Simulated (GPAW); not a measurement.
# InS (Pnnm): dielectric function

Aim: the dielectric function of InS (Pnnm), with and without local fields.

Program: GPAW 26.7.0. Level of theory: LDA and many-body steps on it, plane waves. Results are calculated unless marked as measured.

This is a report of a sequence of runs, with most program output left out.

The database entry behind the starting cell differs from later determinations by our own check (old, unrefined inner coordinates), so it need not match the best structure at ambient conditions.

## Step 1: Starting point

It takes space group Pnnm (No. 58, orthorhombic). Conventional cell: a = 4.443 Å, b = 10.642 Å, c = 3.940 Å, α = 90.00°, β = 90.00°, γ = 90.00°. Nearest to In lie 3 S at 2.56 to 2.58 Å and 1 In at 2.80 Å. Nearest to S lie 3 In at 2.56 to 2.58 Å. Farther neighbours and most contacts between anions are not listed.

Structure file:

```xyz
8
Lattice="4.4430 0.0000 0.0000 0.0000 10.6420 0.0000 0.0000 0.0000 3.9400" Properties=species:S:1:pos:R:3 pbc="T T T"
In    0.5554    1.2877    0.0000
In    3.8876    9.3543    0.0000
In    2.7769    4.0333    1.9700
In    1.6661    6.6087    1.9700
S     4.4208    3.7779    0.0000
S     0.0222    6.8641    0.0000
S     2.1993    1.5431    1.9700
S     2.2437    9.0989    1.9700
```

The cell and positions come from the Crystallography Open Database and are kept as given unless a step says otherwise.

## Step 2: Empty states on the mesh, 6×2×6 mesh, 247 bands

This step: GPAW 26.7.0; DFT, LDA, plane waves, PAW.

The sums over transitions need many empty states on a uniform mesh; this step solves for them.

run.py reads:

```python
import json
import numpy as np
from gpaw.mpi import world
from gpaw import GPAW

calc = GPAW('gs.gpw').fixed_density(kpts={'size': (6, 2, 6), 'gamma': True},
    nbands=288,
    convergence={'bands': 247},
    txt='nscf.txt')
calc.write('full.gpw', mode='all')
res = {}
kpts = calc.get_ibz_k_points()
res['kpts'] = kpts
res['eigenvalues'] = [calc.get_eigenvalues(kpt=k) for k in range(len(kpts))]
res['n_electrons'] = calc.get_number_of_electrons()

if world.rank == 0:
    with open('result.json', 'w') as f:
        json.dump(res, f, default=lambda x: x.tolist())
```

The run is started by

```sh
$ mpirun -n 4 gpaw python run.py
```

Elapsed: 5.7 min, on 4 MPI ranks of Intel Xeon Platinum 8259CL at 2.50GHz (Skylake/Cascade Lake), shared host; peak memory 1.7 GiB.

This step gave:

* gap: 0.9230 eV
* k of the valence top: 0.3333, 0, 0
* k of the conduction bottom: 0.5, 0.5, 0.5
* least direct gap: 1.589 eV
* k points computed: 32
* lowest point of the top converged band, above the valence top: 53.9433 eV

On this mesh the gap is 0.923 eV.

## Step 3: RPA response

The response function is computed on a frequency grid, with local fields up to the given cutoff.

This step: linear response, RPA, on LDA, plane waves, PAW.

run.py reads:

```python
import json
import numpy as np
from gpaw.mpi import world
from gpaw.response.df import DielectricFunction

df = DielectricFunction('full.gpw',
    ecut=50,
    nbands=247,
    eta=0.2,
    frequencies={'type': 'nonlinear', 'domega0': 0.05, 'omega2': 10.0},
    intraband=False,
    txt='df.txt')
res = {'optical': {}, 'eels': []}
for d in 'xyz':
    y0, y = df.get_dielectric_function(direction=d, xc='RPA', filename=None)
    res['optical'][d] = [y0.real, y0.imag, y.real, y.imag]
res['w'] = df.get_frequencies()
for q_c in [[0.1666666667, 0, 0], [0.5, 0, 0], [0.8333333333, 0, 0], [1.1666666667, 0, 0]]:
    res['eels'].append(df.get_eels_spectrum(q_c=q_c, xc='RPA', filename=None))

if world.rank == 0:
    with open('result.json', 'w') as f:
        json.dump(res, f, default=lambda x: x.tolist())
```

The run is started by

```sh
$ mpirun -n 4 gpaw python run.py
```

Run time: 3.6 min. Hardware: 4 MPI ranks; peak memory 2.8 GiB; 15 min of CPU time.

This step gave:

```
ε at zero frequency           : 11.40
the same without local fields : 12.64
```

The static value is 11.40.

The ε₂ has structure finer than the step of the table below, so its rows give means over 2 eV, whole bins alone (the curve runs from 0 to 39.8 eV). Peaks (eV: height): xx, no local fields 4.2: 13.5; xx, local fields 4.2: 12.2; yy, no local fields 2.2: 29.0; yy, local fields 2.2: 25.8; zz, no local fields 3.6: 15.5.

RPA, broadening 0.2 eV. The ε₂ by photon energy; means over each step:

```csv
photon energy (eV),"xx, no local fields","xx, local fields","yy, no local fields","yy, local fields","zz, no local fields","zz, local fields"
2,4.68,3.68,16.0,14.7,3.72,3.45
4,11.6,10.2,9.73,9.67,12.5,10.9
6,7.22,6.01,6.44,4.93,8.20,7.01
8,3.54,3.24,3.25,2.74,3.62,3.27
10,2.37,2.02,2.07,1.90,2.06,1.88
12,1.13,1.05,1.09,1.22,0.984,0.988
14,0.671,0.723,0.589,0.659,0.604,0.611
16,0.496,0.575,0.477,0.559,0.455,0.560
18,0.474,0.550,0.485,0.549,0.451,0.505
20,0.354,0.468,0.318,0.412,0.340,0.438
22,0.214,0.339,0.221,0.313,0.208,0.294
24,0.206,0.303,0.188,0.250,0.206,0.265
26,0.172,0.246,0.168,0.226,0.159,0.221
28,0.163,0.211,0.149,0.188,0.158,0.203
30,0.138,0.161,0.137,0.153,0.136,0.169
32,0.118,0.127,0.121,0.124,0.114,0.123
34,0.119,0.109,0.111,0.103,0.113,0.0997
36,0.121,0.104,0.111,0.0964,0.123,0.0988
38,0.109,0.0920,0.110,0.0904,0.116,0.0944
```

The loss function has structure finer than the step of the table below, so its rows give means over 1 eV, whole bins alone (the curve runs from 0 to 39.8 eV). Peaks (eV: height): xx 14.8: 1.64, 20.2: 1.35; yy 14.6: 1.80, 18.8: 1.59; zz 14.0: 1.87, 20.4: 1.44.

Optical limit, local fields. The loss function by energy loss; means over each step:

```csv
energy loss (eV),xx,yy,zz
1,0.00695,0.00444,0.00323
2,0.0331,0.0241,0.0145
3,0.0412,0.0538,0.0418
4,0.0766,0.112,0.0772
5,0.124,0.167,0.114
6,0.170,0.195,0.142
7,0.212,0.217,0.168
8,0.277,0.318,0.239
9,0.386,0.425,0.341
10,0.451,0.486,0.415
11,0.503,0.512,0.508
12,0.861,0.669,0.784
13,1.11,0.979,1.14
14,1.36,1.50,1.73
15,1.58,1.68,1.53
16,1.40,1.57,1.57
17,1.24,1.39,1.46
18,1.22,1.31,1.22
19,1.18,1.50,1.25
20,1.26,1.37,1.35
21,1.16,1.25,1.23
22,0.987,1.06,0.953
23,0.806,0.883,0.767
24,0.776,0.713,0.705
25,0.681,0.623,0.615
26,0.581,0.570,0.532
27,0.546,0.508,0.457
28,0.485,0.438,0.443
29,0.415,0.383,0.408
30,0.343,0.329,0.367
31,0.297,0.283,0.298
32,0.247,0.241,0.241
33,0.215,0.214,0.197
34,0.189,0.183,0.173
35,0.178,0.168,0.162
36,0.172,0.158,0.157
37,0.156,0.148,0.154
38,0.143,0.139,0.142
39,0.128,0.132,0.135
```

RPA, local fields; q along the first reciprocal vector. -Im 1/eps(q) against energy loss; read off at these points:

```csv
energy loss (eV),q = 0.236 1/A,q = 0.707 1/A,q = 1.178 1/A,q = 1.650 1/A
0.0,0,0,0,0
2.0,0.0326,0.0107,0.00789,0.00753
4.0,0.0790,0.0752,0.0542,0.0448
6.0,0.162,0.135,0.0915,0.0687
8.0,0.281,0.210,0.174,0.110
10.0,0.505,0.399,0.294,0.187
12.0,0.805,0.733,0.439,0.198
14.0,1.33,0.705,0.383,0.237
14.6,1.46,0.755,0.405,0.236
16.0,1.25,0.902,0.486,0.283
18.0,1.07,1.06,0.681,0.409
20.0,1.14,1.21,0.811,0.532
20.4,1.14,1.26,0.931,0.552
22.0,0.875,1.08,1.00,0.559
23.6,0.739,0.939,1.05,0.708
24.0,0.721,0.853,1.03,0.713
26.0,0.555,0.588,0.817,0.753
28.0,0.477,0.488,0.643,0.674
30.0,0.352,0.355,0.446,0.604
32.0,0.277,0.277,0.349,0.511
34.0,0.223,0.229,0.267,0.391
36.0,0.227,0.226,0.244,0.304
38.0,0.202,0.204,0.218,0.271
```

## Step 4: ALDA response

This step: linear response, ALDA, on LDA, plane waves, PAW.

run.py: that of step 3 with these lines changed.

```diff
@@ -14,7 +14,7 @@
 for d in 'xyz':
-    y0, y = df.get_dielectric_function(direction=d, xc='RPA', filename=None)
+    y0, y = df.get_dielectric_function(direction=d, xc='ALDA', filename=None)
     res['optical'][d] = [y0.real, y0.imag, y.real, y.imag]
 res['w'] = df.get_frequencies()
-for q_c in [[0.1666666667, 0, 0], [0.5, 0, 0], [0.8333333333, 0, 0], [1.1666666667, 0, 0]]:
-    res['eels'].append(df.get_eels_spectrum(q_c=q_c, xc='RPA', filename=None))
+for q_c in [[0.8333333333, 0, 0]]:
+    res['eels'].append(df.get_eels_spectrum(q_c=q_c, xc='ALDA', filename=None))
```

The run is started by

```sh
$ mpirun -n 4 gpaw python run.py
```

It took 2.4 min on 4 MPI ranks; peak memory 2.9 GiB; 9.8 min of CPU time.

Numbers from this step:

| Property | Result |
| --- | --- |
| ε at zero frequency | 11.85 |
| the same without local fields | 12.64 |

The static value is 11.85.

The ε₂ has structure finer than the step of the table below, so its rows give means over 2.5 eV, whole bins alone (the curve runs from 0 to 39.8 eV). Peaks (eV: height): xx, no local fields 4.20: 13.5; xx, local fields 3.60: 13.0; yy, no local fields 2.20: 29.0; yy, local fields 2.20: 27.2; zz, no local fields 3.60: 15.5.

ALDA, broadening 0.2 eV. Table of ε₂ by photon energy; means over each step:

```csv
photon energy (eV),"xx, no local fields","xx, local fields","yy, no local fields","yy, local fields","zz, no local fields","zz, local fields"
2.5,7.17,6.33,16.7,16.4,6.83,6.73
5.0,9.75,8.70,7.14,6.19,10.5,9.42
7.5,4.36,3.91,4.09,3.41,4.74,4.21
10.0,2.30,2.05,2.03,1.96,2.06,1.90
12.5,1.00,0.960,0.927,1.03,0.849,0.853
15.0,0.549,0.623,0.508,0.590,0.530,0.582
17.5,0.483,0.573,0.491,0.568,0.444,0.515
20.0,0.351,0.470,0.316,0.401,0.337,0.434
22.5,0.212,0.313,0.208,0.278,0.207,0.280
25.0,0.185,0.253,0.182,0.224,0.179,0.231
27.5,0.166,0.193,0.152,0.177,0.158,0.189
30.0,0.138,0.141,0.137,0.138,0.135,0.142
32.5,0.118,0.109,0.119,0.112,0.112,0.103
35.0,0.122,0.104,0.110,0.0975,0.119,0.0978
37.5,0.111,0.0959,0.110,0.0937,0.119,0.0988
```

## Step 5: RPA response, local-field cutoff (6×2×6 mesh, 247 bands, screening to 5 eV, broadening 0.2 eV)

This step: linear response, RPA, on LDA, plane waves, PAW.

run.py: that of step 4 with these lines changed.

```diff
@@ -6,3 +6,3 @@
 df = DielectricFunction('full.gpw',
-    ecut=50,
+    ecut=5,
     nbands=247,
@@ -14,3 +14,3 @@
 for d in 'xyz':
-    y0, y = df.get_dielectric_function(direction=d, xc='ALDA', filename=None)
+    y0, y = df.get_dielectric_function(direction=d, xc='RPA', filename=None)
     res['optical'][d] = [y0.real, y0.imag, y.real, y.imag]
@@ -18,3 +18,3 @@
 for q_c in [[0.8333333333, 0, 0]]:
-    res['eels'].append(df.get_eels_spectrum(q_c=q_c, xc='ALDA', filename=None))
+    res['eels'].append(df.get_eels_spectrum(q_c=q_c, xc='RPA', filename=None))
```

The run is started by

```sh
$ mpirun -n 4 gpaw python run.py
```

The job ended after 1.8 min (4 MPI ranks; peak memory 1.7 GiB; 7 min of CPU time).

This step gave:

```yaml
eps_at_zero_frequency: 12.51
the_same_without_local_fields: 12.64
```

The static value is 12.51.

The ε₂ has structure finer than the step of the table below, so its rows give means over 2.5 eV, whole bins alone (the curve runs from 0 to 39.8 eV). Peaks (eV: height): xx, no local fields 4.20: 13.5; xx, local fields 4.20: 14.2; yy, no local fields 2.20: 29.0; yy, local fields 2.20: 29.0; zz, no local fields 3.60: 15.5.

RPA, broadening 0.2 eV. Table of ε₂ by photon energy; means over each step:

```csv
photon energy (eV),"xx, no local fields","xx, local fields","yy, no local fields","yy, local fields","zz, no local fields","zz, local fields"
2.5,7.17,6.49,16.7,16.7,6.83,6.83
5.0,9.75,10.00,7.14,7.14,10.5,10.5
7.5,4.36,4.57,4.09,4.09,4.74,4.74
10.0,2.30,2.21,2.03,2.03,2.06,2.06
12.5,1.00,0.979,0.927,0.927,0.849,0.849
15.0,0.549,0.556,0.508,0.508,0.530,0.530
17.5,0.483,0.483,0.491,0.491,0.444,0.444
20.0,0.351,0.350,0.316,0.316,0.337,0.337
22.5,0.212,0.213,0.208,0.208,0.207,0.207
25.0,0.185,0.185,0.182,0.182,0.179,0.179
27.5,0.166,0.166,0.152,0.152,0.158,0.158
30.0,0.138,0.138,0.137,0.137,0.135,0.135
32.5,0.118,0.118,0.119,0.119,0.112,0.112
35.0,0.122,0.122,0.110,0.110,0.119,0.119
37.5,0.111,0.111,0.110,0.110,0.119,0.119
```

## Step 6: RPA response, fewer bands (6×2×6 mesh, 40 bands, screening to 50 eV, broadening 0.2 eV)

run.py: that of step 5 with these lines changed.

```diff
@@ -6,4 +6,4 @@
 df = DielectricFunction('full.gpw',
-    ecut=5,
-    nbands=247,
+    ecut=50,
+    nbands=40,
     eta=0.2,
@@ -17,3 +17,3 @@
 res['w'] = df.get_frequencies()
-for q_c in [[0.8333333333, 0, 0]]:
+for q_c in []:
     res['eels'].append(df.get_eels_spectrum(q_c=q_c, xc='RPA', filename=None))
```

The run is started by

```sh
$ mpirun -n 4 gpaw python run.py
```

Elapsed: 13 s, on 4 MPI ranks; peak memory 1.8 GiB.

Numbers from this step:

```yaml
eps_at_zero_frequency: 7.416
the_same_without_local_fields: 8.090
```

## Step 7: RPA response, scissors (6×2×6 mesh, 247 bands, screening to 50 eV, broadening 0.2 eV)

run.py: that of step 6 with these lines changed.

```diff
@@ -7,3 +7,3 @@
     ecut=50,
-    nbands=40,
+    nbands=247,
     eta=0.2,
@@ -11,2 +11,3 @@
     intraband=False,
+    eshift=1.5,
     txt='df.txt')
```

The run is started by

```sh
$ mpirun -n 4 gpaw python run.py
```

It took 72 s on 4 MPI ranks; peak memory 2.7 GiB.

Numbers from this step:

| Quantity | Value |
| --- | --- |
| ε at zero frequency | 8.322 |
| the same without local fields | 9.095 |

The static value is 8.32.

The ε₂ has structure finer than the step of the table below, so its rows give means over 2.5 eV, whole bins alone (the curve runs from 0 to 39.8 eV). Peaks (eV: height): xx, no local fields 5.60: 14.0; xx, local fields 5.60: 12.5; yy, no local fields 3.60: 27.8; yy, local fields 3.80: 24.6; zz, no local fields 5.20: 15.3.

RPA, broadening 0.2 eV. ε₂ against photon energy; means over each step:

```csv
photon energy (eV),"xx, no local fields","xx, local fields","yy, no local fields","yy, local fields","zz, no local fields","zz, local fields"
2.5,1.92,1.64,6.80,5.87,0.861,0.811
5.0,10.4,8.92,13.6,13.7,11.2,10.00
7.5,7.26,6.14,6.37,4.98,8.16,7.07
10.0,3.11,2.88,2.85,2.43,3.15,2.86
12.5,1.74,1.60,1.61,1.67,1.43,1.43
15.0,0.788,0.815,0.673,0.782,0.683,0.690
17.5,0.506,0.593,0.487,0.575,0.465,0.572
20.0,0.449,0.548,0.449,0.528,0.434,0.516
22.5,0.276,0.410,0.261,0.373,0.268,0.369
25.0,0.207,0.320,0.196,0.271,0.205,0.278
27.5,0.172,0.257,0.169,0.231,0.162,0.230
30.0,0.158,0.204,0.148,0.184,0.153,0.206
32.5,0.128,0.149,0.129,0.140,0.126,0.150
35.0,0.118,0.116,0.113,0.110,0.112,0.106
37.5,0.121,0.105,0.112,0.0975,0.123,0.100
```

## Step 8: RPA response, no empty band (6×2×6 mesh, 38 bands, screening to 30 eV, broadening 0.2 eV)

run.py: that of step 7 with these lines changed.

```diff
@@ -6,4 +6,4 @@
 df = DielectricFunction('full.gpw',
-    ecut=50,
-    nbands=247,
+    ecut=30,
+    nbands=38,
     eta=0.2,
@@ -11,3 +11,2 @@
     intraband=False,
-    eshift=1.5,
     txt='df.txt')
```

The run is started by

```sh
$ mpirun -n 4 gpaw python run.py
```

Elapsed: 8.9 s, on 4 MPI ranks; peak memory 1.3 GiB.

Numbers from this step:

| Quantity | Value |
| --- | --- |
| ε at zero frequency | 1 |
| the same without local fields | 1 |

The run ended normally, though the input holds a fault or crude settings.

The fault put into this input: no empty band.

## Step 9: The runs together

Times are wall times on 4 MPI ranks of Intel Xeon Platinum 8259CL at 2.50GHz (Skylake/Cascade Lake), shared host, good to a factor of about two.

```csv
run,ε(0),without local fields,time
RPA response,11.40,12.64,3.6 min
ALDA response,11.85,12.64,2.4 min
"RPA response, local-field cutoff (6×2×6 mesh, 247 bands, screening to 5 eV, broadening 0.2 eV)",12.51,12.64,1.8 min
"RPA response, fewer bands (6×2×6 mesh, 40 bands, screening to 50 eV, broadening 0.2 eV)",7.42,8.09,13 s
"RPA response, scissors (6×2×6 mesh, 247 bands, screening to 50 eV, broadening 0.2 eV)",8.32,9.10,72 s
```

## Step 10: What came out

```yaml
rpa_response: ε(0) 11.40
alda_response: ε(0) 11.85
rpa_response_local_field_cutoff_6x2x6_mesh_247_bands_screening_to_5_ev_broadening_0p2_ev: ε(0) 12.51
rpa_response_fewer_bands_6x2x6_mesh_40_bands_screening_to_50_ev_broadening_0p2_ev: ε(0) 7.42
rpa_response_scissors_6x2x6_mesh_247_bands_screening_to_50_ev_broadening_0p2_ev: ε(0) 8.32
```

What this shows: In the optical limit the electronic ε(0) is 11.40, against 12.64 without local fields. ALDA response: ε(0) = 11.85. RPA response, local-field cutoff (6×2×6 mesh, 247 bands, screening to 5 eV, broadening 0.2 eV): ε(0) = 12.51. RPA response, fewer bands (6×2×6 mesh, 40 bands, screening to 50 eV, broadening 0.2 eV): ε(0) = 7.42. RPA response, scissors (6×2×6 mesh, 247 bands, screening to 50 eV, broadening 0.2 eV): ε(0) = 8.32. ε(0) converges slowly with a Γ-centred mesh, and this one is not shown settled. Unless a shift is named, the levels are those of the density functional, and only a kernel with a long-range part can bind an exciton.

[Paths, hosts, dates, memory and timing lines, banners, echoed tables and standing remarks are left out of the program output.]

[Logs are printed without paths, hosts, clocks, repeated set-up lines and the standing remarks that a program may print on its own settings, such as how far it seeks lower states.]

[Runs of the session that timed out or met a known fault of the program may be left out.]

[Hosts, paths, dates, database ids (printed as entryN), source tags and the programs' standing remarks are cut or masked in the printed files.]
